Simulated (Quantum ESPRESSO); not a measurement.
```cif
data_mnni3
_symmetry_space_group_name_H-M 'Pm-3m'
_symmetry_Int_Tables_number 221
_cell_length_a 3.5930
_cell_length_b 3.5930
_cell_length_c 3.5930
_cell_angle_alpha 90.000
_cell_angle_beta 90.000
_cell_angle_gamma 90.000
_cell_volume 46.38
loop_
_atom_site_label
_atom_site_type_symbol
_atom_site_symmetry_multiplicity
_atom_site_Wyckoff_symbol
_atom_site_fract_x
_atom_site_fract_y
_atom_site_fract_z
_atom_site_occupancy
Mn1 Mn 1 a 0.00000 0.00000 0.00000 1
Ni1 Ni 3 c 0.00000 0.50000 0.50000 1
_calc_subject 'E(M) of MnNi3'
_calc_method 'PBE; plane waves with GBRV 1.5 PBE potentials, no spin-orbit coupling (and 1 further level or step)'
_calc_program 'Quantum ESPRESSO 7.5'
_calc_settings_of_one_run 'GBRV 1.5 PBE, potential files Ni: ni_pbe_v1.4.uspp.F.UPF, Mn: mn_pbe_v1.5.uspp.F.UPF, cutoff 544.23 eV, 8×8×8 k-mesh, 48 bands, fermi-dirac occupations, smearing width 0.1 eV, collinear spin, SCF threshold 8.00e-9, starting moments 3.5 1 1 1 μB'
_calc_cost '8 runs, 5.4 min in all on 2 MPI ranks of Intel Xeon 6975P-C (Granite Rapids), shared host (the runs of this entry)'
_calc_notes 'The run is spin-polarised, with a total moment of 4.92 μB a cell (absolute 5.36). All runs start parallel; opposed orders may lie lower.'
_calc_moment_of_the_free_run '4.92 μB a cell'
_calc_energy_at_zero_total_moment '1076 meV a cell over the lowest'
_calc_delta_e_delta_m2_from_the_lowest_point_to_6p10_and_to_3p66_mu_b '118 and 50 meV/μB²'
```

[Logs and program files are shortened in this print: banners, set-up blocks, solver, clock and traceback lines can be left out without a mark of their own.]

[Logs are printed without paths, hosts, clocks, repeated set-up lines and the standing remarks that a program may print on its own settings, such as how far it seeks lower states.]

[Hosts, paths, dates, database ids (printed as entryN), source tags and the programs' standing remarks are cut or masked in the printed files.]

[Where a cell is said to come from a database of computed structures, the database is the Materials Project.]
